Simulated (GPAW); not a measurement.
# NaI: what the settings do to the optical spectrum

Settings are changed, step by step, from a base run on NaI.

Calculated with GPAW 26.7.0; DFT, PBE, plane-wave PAW (GPAW data sets), scalar-relativistic, RPA, optical limit.

## (1) Starting point

Symmetry: Fm-3m, No. 225, cubic system. The conventional cell has a = 6.473 Å, b = 6.473 Å, c = 6.473 Å, α = 90.00°, β = 90.00°, γ = 90.00°. Nearest to I lie 6 Na at 3.24 Å. Na has 6 I at 3.24 Å nearest. Farther neighbours and most contacts between anions are not listed.

Structure file:

```cif
data_structure
_symmetry_space_group_name_H-M 'Fm-3m'
_symmetry_Int_Tables_number 225
_cell_length_a 6.4728
_cell_length_b 6.4728
_cell_length_c 6.4728
_cell_angle_alpha 90.000
_cell_angle_beta 90.000
_cell_angle_gamma 90.000
_cell_volume 271.19
loop_
_atom_site_label
_atom_site_type_symbol
_atom_site_symmetry_multiplicity
_atom_site_Wyckoff_symbol
_atom_site_fract_x
_atom_site_fract_y
_atom_site_fract_z
_atom_site_occupancy
I1 I 4 b 0.50000 0.00000 0.00000 1
Na1 Na 4 a 0.00000 0.00000 0.00000 1
```

## (2) Bands for the response

At the fixed density, many empty bands are solved on the mesh of the response, since the spectrum sums over them.

This step: DFT, PBE, plane-wave PAW (GPAW data sets), scalar-relativistic, bands at fixed density (GPAW 26.7.0).

nscf.py reads:

```python
from ase.dft.bandgap import bandgap
from gpaw import GPAW, FermiDirac

calc = GPAW('gs.gpw').fixed_density(kpts={'size': (9, 9, 9), 'gamma': True}, nbands=63, convergence={'bands': 57},
                                    occupations=FermiDirac(0.001), txt='nscf.txt')
print('gap (eV)', bandgap(calc, output=None)[0])
print('direct gap (eV)', bandgap(calc, direct=True, output=None)[0])
print('top band over the Fermi level (eV)', min(calc.get_eigenvalues(kpt=k)[56] for k in range(len(calc.get_ibz_k_points()))) - calc.get_fermi_level())
calc.write('full.gpw', mode='all')
```

On the command line:

```bash
OMP_NUM_THREADS=1 python nscf.py
```

Numbers of over 12 decimals in the logs are rounded to 6 here.

Log:

```text
Diagonalizing LCAO Hamiltonian
Converting LCAO to pw mode
convergence criteria:
- Maximum integral of absolute [eigenst]ate change: 4e-08 eV^2 / valence electron
maximum number of iterations: 150

SCF iterations
|iter     |      energy | eigst |  dens |
|iter:   1||             | +4.07 |       |
|iter:   2||             | +2.80 |       |
|iter:   3||             | +1.61 |       |
[...]
|iter:  13||             | -6.94 |       |
|iter:  14||             | -7.25 |       |
|iter:  15||             | -7.52c|       |
SCF steps: 15
  __  _  _
 | _ |_)|_||  |
 |__||  | ||/\| - 26.7.0

Versions:
  Python: 3.12.14
  ASE:    3.29.0
  Numpy:  2.5.5
  Scipy:  1.18.1
  Libxc:  7.0.0

Input parameters:
  mode=PW(ecut=500.0),
  convergence={'bands': 57},
  gpts=array([24, 24, 24]),
  kpts=MonkhorstPack(size=(9, 9, 9), gamma=True),
  maxiter=150,
  nbands=63,
  occupations=Occupations(name='fermi-dirac', width=0.001, fixmagmom=False),
  parallel={},
  xc=XC(name='PBE')

--- standard output ---
gap (eV) 3.658056
direct gap (eV) 3.658056
top band over the Fermi level (eV) 38.032327
```

The job ended after 65 s (1 thread of Intel Xeon Platinum 8488C (Sapphire Rapids), shared host; peak memory 0.22 GiB).

Read-outs, printed or worked out from the files:

| Item | Value |
| --- | --- |
| gap on the k-mesh | 3.658 eV |
| direct gap on the mesh | 3.658 eV |

## (3) Dielectric function, RPA

Transitions between filled and empty bands, summed over the zone, give the optical response, so mesh, band count and broadening shape it.

The induced potential is part of this response.

This step: DFT, PBE, plane-wave PAW (GPAW data sets), scalar-relativistic, RPA, optical limit (GPAW 26.7.0).

df.py reads:

```python
from gpaw.response.df import DielectricFunction

df = DielectricFunction('full.gpw', frequencies={'type': 'nonlinear', 'domega0': 0.03, 'omega2': 8},
                        ecut=50,
                        eta=0.15,
                        nbands=57,
                        txt='df.txt')
for direction in ['x']:
    df.get_dielectric_function(xc='RPA', direction=direction, filename=f'df_{direction}.csv')
```

On the command line:

```bash
OMP_NUM_THREADS=1 python df.py
```

Log:

```text
Using integrator: PointIntegrator
NonLinearFrequencyDescriptor(from 0.000 to 69.002 eV, 504 points)
Nonperiodic BCs:  [False False False]
Using integrator: PointIntegrator
NonLinearFrequencyDescriptor(from 0.000 to 69.002 eV, 504 points)
Nonperiodic BCs:  [False False False]

Calculating chi0 body with:
    Ground state adapter containing:
    Number of spins: 1
    Number of kpoints: 729
    Number of irreducible kpoints: 35
    Number of completely occupied states: 7
    Number of partially occupied states: 7

    Linear response parametrization:
    q_c: [0.0, 0.0, 0.0]
[...]
Calculating chi0 optical extensions with:
    Ground state adapter containing:
    Number of spins: 1
    Number of kpoints: 729
    Number of irreducible kpoints: 35
    Number of completely occupied states: 7
    Number of partially occupied states: 7

    Linear response parametrization:
    Number of frequency points: 504
    Planewave cutoff: 50.0
    Number of bands: 57
    Number of planewaves: 59
    Broadening (eta): 0.15
Integrating chi0 head and wings.

Symmetries of q_c:
    Direct symmetries (Uq -> q): 48
    Indirect symmetries (TUq -> q): 0
In total 48 allowed symmetries.

35 groups of equivalent kpoints. 95.198903% reduction.

Integral kind: spectral function wings
```

It took 9.1 s on 1 thread; peak memory 0.29 GiB.

This step gave:

```
electronic dielectric constant ε∞, mean over x, y and z (by symmetry where fewer were run) : 3.045
main peak of Im epsilon, first axis                                                        : 5.817 eV
```

Values under the direct gap are tails of Lorentzian lines. The Im ε, E ∥ x by photon energy; read off at these points:

photon energy (eV), Im ε, E ∥ x and a bar:
```
     0.00       0.00 
     0.50       0.01 
     1.00       0.01 
     1.50       0.02 
     2.00       0.03 
     2.50       0.05 
     3.00       0.08 
     3.50       0.19 #
     4.00       0.56 ###
     4.50       0.80 #####
     5.00       1.67 ##########
     5.50       2.87 #################
     5.82       5.02 ##############################
     6.00       4.70 ############################
     6.50       4.07 ########################
     7.00       3.02 ##################
     7.50       3.19 ###################
     8.00       3.08 ##################
     8.27       3.52 #####################
     8.50       3.31 ####################
     9.00       2.68 ################
     9.50       2.49 ###############
    10.00       1.79 ###########
    10.50       1.87 ###########
    11.00       1.20 #######
    11.50       1.08 ######
    12.00       0.76 #####
    12.50       0.75 #####
    13.00       0.74 ####
    13.50       0.43 ###
```

The Im ε, E ∥ x has its highest peak at 5.82 eV. 

## (4) Scissors of 0.4 eV

A scissors shift moves all empty bands up rigidly, as a cheap stand-in for the quasiparticle correction.

df.py: that of step 3 with these lines changed.

```diff
@@ -6,2 +6,3 @@
                         nbands=57,
+                        eshift=0.4,
                         txt='df.txt')
```

On the command line:

```bash
OMP_NUM_THREADS=1 python df.py
```

Log:

```text
Using integrator: PointIntegrator
NonLinearFrequencyDescriptor(from 0.000 to 69.002 eV, 504 points)
Nonperiodic BCs:  [False False False]
Using integrator: PointIntegrator
NonLinearFrequencyDescriptor(from 0.000 to 69.002 eV, 504 points)
Nonperiodic BCs:  [False False False]

Calculating chi0 body with:
    Ground state adapter containing:
    Number of spins: 1
    Number of kpoints: 729
    Number of irreducible kpoints: 35
    Number of completely occupied states: 7
    Number of partially occupied states: 7

    Linear response parametrization:
    q_c: [0.0, 0.0, 0.0]
[...]
Calculating chi0 optical extensions with:
    Ground state adapter containing:
    Number of spins: 1
    Number of kpoints: 729
    Number of irreducible kpoints: 35
    Number of completely occupied states: 7
    Number of partially occupied states: 7

    Linear response parametrization:
    Number of frequency points: 504
    Planewave cutoff: 50.0
    Number of bands: 57
    Number of planewaves: 59
    Broadening (eta): 0.15
Integrating chi0 head and wings.

Symmetries of q_c:
    Direct symmetries (Uq -> q): 48
    Indirect symmetries (TUq -> q): 0
In total 48 allowed symmetries.

35 groups of equivalent kpoints. 95.198903% reduction.

Integral kind: spectral function wings
```

The job ended after 9.1 s (1 thread; peak memory 0.29 GiB).

This step gave:

| Item | Value |
| --- | --- |
| electronic dielectric constant ε∞, mean over x, y and z (by symmetry where fewer were run) | 2.948 |
| main peak of Im epsilon, first axis | 6.216 eV |

The runs together. Im ε against photon energy; read off at these points:

| photon energy (eV) | base run | scissors of 0.4 eV |
| --- | --- | --- |
| 0.00 | 0 | 0 |
| 0.50 | 0.00643 | 0.00533 |
| 1.00 | 0.0134 | 0.0111 |
| 1.50 | 0.0218 | 0.0177 |
| 2.00 | 0.0327 | 0.0260 |
| 2.50 | 0.0490 | 0.0374 |
| 3.00 | 0.0786 | 0.0551 |
| 3.50 | 0.193 | 0.0900 |
| 4.00 | 0.560 | 0.265 |
| 4.50 | 0.804 | 0.797 |
| 5.00 | 1.67 | 0.907 |
| 5.50 | 2.87 | 1.82 |
| 5.82 | 5.02 | 2.65 |
| 6.00 | 4.70 | 3.53 |
| 6.23 | 4.56 | 5.03 |
| 6.50 | 4.07 | 4.51 |
| 7.00 | 3.02 | 3.72 |
| 7.50 | 3.19 | 2.95 |
| 8.00 | 3.08 | 3.12 |
| 8.27 | 3.52 | 3.06 |
| 8.50 | 3.31 | 3.24 |
| 9.00 | 2.68 | 3.36 |
| 9.50 | 2.49 | 2.63 |
| 10.00 | 1.79 | 2.34 |
| 10.50 | 1.87 | 1.86 |
| 11.00 | 1.20 | 1.93 |
| 11.50 | 1.08 | 1.14 |
| 12.00 | 0.762 | 1.07 |
| 12.50 | 0.755 | 0.826 |
| 13.00 | 0.743 | 0.709 |
| 13.50 | 0.433 | 0.661 |

ε∞ goes from 3.04 to 2.95 and the main peak goes from 5.82 to 6.22 eV, at about the same cost with the bands' step included (this step alone took 9.1 s, against 9.1 s).

## (5) Scissors of 0.8 eV

The gap is opened by hand; the transitions move up and the static response falls.

df.py: that of step 4 with these lines changed.

```diff
@@ -6,3 +6,3 @@
                         nbands=57,
-                        eshift=0.4,
+                        eshift=0.8,
                         txt='df.txt')
```

On the command line:

```bash
OMP_NUM_THREADS=1 python df.py
```

Log:

```text
Using integrator: PointIntegrator
NonLinearFrequencyDescriptor(from 0.000 to 69.002 eV, 504 points)
Nonperiodic BCs:  [False False False]
Using integrator: PointIntegrator
NonLinearFrequencyDescriptor(from 0.000 to 69.002 eV, 504 points)
Nonperiodic BCs:  [False False False]

Calculating chi0 body with:
    Ground state adapter containing:
    Number of spins: 1
    Number of kpoints: 729
    Number of irreducible kpoints: 35
    Number of completely occupied states: 7
    Number of partially occupied states: 7

    Linear response parametrization:
    q_c: [0.0, 0.0, 0.0]
[...]
Calculating chi0 optical extensions with:
    Ground state adapter containing:
    Number of spins: 1
    Number of kpoints: 729
    Number of irreducible kpoints: 35
    Number of completely occupied states: 7
    Number of partially occupied states: 7

    Linear response parametrization:
    Number of frequency points: 504
    Planewave cutoff: 50.0
    Number of bands: 57
    Number of planewaves: 59
    Broadening (eta): 0.15
Integrating chi0 head and wings.

Symmetries of q_c:
    Direct symmetries (Uq -> q): 48
    Indirect symmetries (TUq -> q): 0
In total 48 allowed symmetries.

35 groups of equivalent kpoints. 95.198903% reduction.

Integral kind: spectral function wings
```

The job ended after 9.1 s (1 thread; peak memory 0.29 GiB).

This step gave:

| Item | Value |
| --- | --- |
| electronic dielectric constant ε∞, mean over x, y and z (by symmetry where fewer were run) | 2.861 |
| main peak of Im epsilon, first axis | 6.620 eV |

The runs together. Table of Im ε by photon energy; read off at these points:

| photon energy (eV) | base run | scissors of 0.8 eV |
| --- | --- | --- |
| 0.00 | 0 | 0 |
| 0.50 | 0.00643 | 0.00448 |
| 1.00 | 0.0134 | 0.00925 |
| 1.50 | 0.0218 | 0.0147 |
| 2.00 | 0.0327 | 0.0212 |
| 2.50 | 0.0490 | 0.0297 |
| 3.00 | 0.0786 | 0.0418 |
| 3.50 | 0.193 | 0.0613 |
| 4.00 | 0.560 | 0.104 |
| 4.50 | 0.804 | 0.308 |
| 5.00 | 1.67 | 0.837 |
| 5.50 | 2.87 | 1.04 |
| 5.82 | 5.02 | 1.73 |
| 6.00 | 4.70 | 1.84 |
| 6.50 | 4.07 | 4.51 |
| 6.60 | 3.71 | 5.02 |
| 7.00 | 3.02 | 4.55 |
| 7.50 | 3.19 | 3.46 |
| 8.00 | 3.08 | 2.97 |
| 8.27 | 3.52 | 3.20 |
| 8.50 | 3.31 | 3.13 |
| 9.00 | 2.68 | 3.43 |
| 9.50 | 2.49 | 3.30 |
| 10.00 | 1.79 | 2.82 |
| 10.50 | 1.87 | 2.11 |
| 11.00 | 1.20 | 1.94 |
| 11.50 | 1.08 | 1.89 |
| 12.00 | 0.762 | 1.09 |
| 12.50 | 0.755 | 0.994 |
| 13.00 | 0.743 | 0.841 |
| 13.50 | 0.433 | 0.728 |

ε∞ goes from 3.04 to 2.86 and the main peak goes from 5.82 to 6.62 eV, at about the same cost with the bands' step included (this step alone took 9.1 s, against 9.1 s).

## (6) Scissors of 1.2 eV

df.py: that of step 5 with these lines changed.

```diff
@@ -6,3 +6,3 @@
                         nbands=57,
-                        eshift=0.8,
+                        eshift=1.2,
                         txt='df.txt')
```

On the command line:

```bash
OMP_NUM_THREADS=1 python df.py
```

Log:

```text
Using integrator: PointIntegrator
NonLinearFrequencyDescriptor(from 0.000 to 69.002 eV, 504 points)
Nonperiodic BCs:  [False False False]
Using integrator: PointIntegrator
NonLinearFrequencyDescriptor(from 0.000 to 69.002 eV, 504 points)
Nonperiodic BCs:  [False False False]

Calculating chi0 body with:
    Ground state adapter containing:
    Number of spins: 1
    Number of kpoints: 729
    Number of irreducible kpoints: 35
    Number of completely occupied states: 7
    Number of partially occupied states: 7

    Linear response parametrization:
    q_c: [0.0, 0.0, 0.0]
[...]
Calculating chi0 optical extensions with:
    Ground state adapter containing:
    Number of spins: 1
    Number of kpoints: 729
    Number of irreducible kpoints: 35
    Number of completely occupied states: 7
    Number of partially occupied states: 7

    Linear response parametrization:
    Number of frequency points: 504
    Planewave cutoff: 50.0
    Number of bands: 57
    Number of planewaves: 59
    Broadening (eta): 0.15
Integrating chi0 head and wings.

Symmetries of q_c:
    Direct symmetries (Uq -> q): 48
    Indirect symmetries (TUq -> q): 0
In total 48 allowed symmetries.

35 groups of equivalent kpoints. 95.198903% reduction.

Integral kind: spectral function wings
```

Elapsed: 9.3 s, on 1 thread; peak memory 0.29 GiB.

Numbers from this step:

| Quantity | Value |
| --- | --- |
| electronic dielectric constant ε∞, mean over x, y and z (by symmetry where fewer were run) | 2.781 |
| main peak of Im epsilon, first axis | 7.018 eV |

The runs together. The Im ε by photon energy; read off at these points:

| photon energy (eV) | base run | scissors of 1.2 eV |
| --- | --- | --- |
| 0.00 | 0 | 0 |
| 0.50 | 0.00643 | 0.00381 |
| 1.00 | 0.0134 | 0.00783 |
| 1.50 | 0.0218 | 0.0123 |
| 2.00 | 0.0327 | 0.0176 |
| 2.50 | 0.0490 | 0.0242 |
| 3.00 | 0.0786 | 0.0331 |
| 3.50 | 0.193 | 0.0461 |
| 4.00 | 0.560 | 0.0680 |
| 4.50 | 0.804 | 0.123 |
| 5.00 | 1.67 | 0.319 |
| 5.50 | 2.87 | 0.835 |
| 5.82 | 5.02 | 0.941 |
| 6.00 | 4.70 | 1.18 |
| 6.50 | 4.07 | 2.16 |
| 7.00 | 3.02 | 5.03 |
| 7.50 | 3.19 | 4.55 |
| 8.00 | 3.08 | 3.35 |
| 8.27 | 3.52 | 2.96 |
| 8.50 | 3.31 | 3.03 |
| 9.00 | 2.68 | 3.16 |
| 9.50 | 2.49 | 3.53 |
| 10.00 | 1.79 | 3.15 |
| 10.50 | 1.87 | 2.87 |
| 11.00 | 1.20 | 1.98 |
| 11.50 | 1.08 | 2.01 |
| 12.00 | 0.762 | 1.64 |
| 12.50 | 0.755 | 1.07 |
| 13.00 | 0.743 | 0.863 |
| 13.50 | 0.433 | 0.809 |

ε∞ goes from 3.04 to 2.78 and the main peak goes from 5.82 to 7.02 eV, at about the same cost with the bands' step included (this step alone took 9.3 s, against 9.1 s).

## (7) Scissors of 1.6 eV

df.py: that of step 6 with these lines changed.

```diff
@@ -6,3 +6,3 @@
                         nbands=57,
-                        eshift=1.2,
+                        eshift=1.6,
                         txt='df.txt')
```

On the command line:

```bash
OMP_NUM_THREADS=1 python df.py
```

Log:

```text
Using integrator: PointIntegrator
NonLinearFrequencyDescriptor(from 0.000 to 69.002 eV, 504 points)
Nonperiodic BCs:  [False False False]
Using integrator: PointIntegrator
NonLinearFrequencyDescriptor(from 0.000 to 69.002 eV, 504 points)
Nonperiodic BCs:  [False False False]

Calculating chi0 body with:
    Ground state adapter containing:
    Number of spins: 1
    Number of kpoints: 729
    Number of irreducible kpoints: 35
    Number of completely occupied states: 7
    Number of partially occupied states: 7

    Linear response parametrization:
    q_c: [0.0, 0.0, 0.0]
[...]
Calculating chi0 optical extensions with:
    Ground state adapter containing:
    Number of spins: 1
    Number of kpoints: 729
    Number of irreducible kpoints: 35
    Number of completely occupied states: 7
    Number of partially occupied states: 7

    Linear response parametrization:
    Number of frequency points: 504
    Planewave cutoff: 50.0
    Number of bands: 57
    Number of planewaves: 59
    Broadening (eta): 0.15
Integrating chi0 head and wings.

Symmetries of q_c:
    Direct symmetries (Uq -> q): 48
    Indirect symmetries (TUq -> q): 0
In total 48 allowed symmetries.

35 groups of equivalent kpoints. 95.198903% reduction.

Integral kind: spectral function wings
```

Run time: 9.4 s. Hardware: 1 thread; peak memory 0.29 GiB.

Numbers from this step:

* electronic dielectric constant ε∞, mean over x, y and z (by symmetry where fewer were run): 2.710
* main peak of Im epsilon, first axis: 7.418 eV

(Part 1 of 2 ends here.)

[Machine, clock and banner lines and Python warnings are left out of the logs.]

[Logs are printed without paths, hosts, clocks, repeated set-up lines and the standing remarks that a program may print on its own settings, such as how far it seeks lower states.]

[Hosts, paths, dates, database ids (printed as entryN), source tags and the programs' standing remarks are cut or masked in the printed files.]
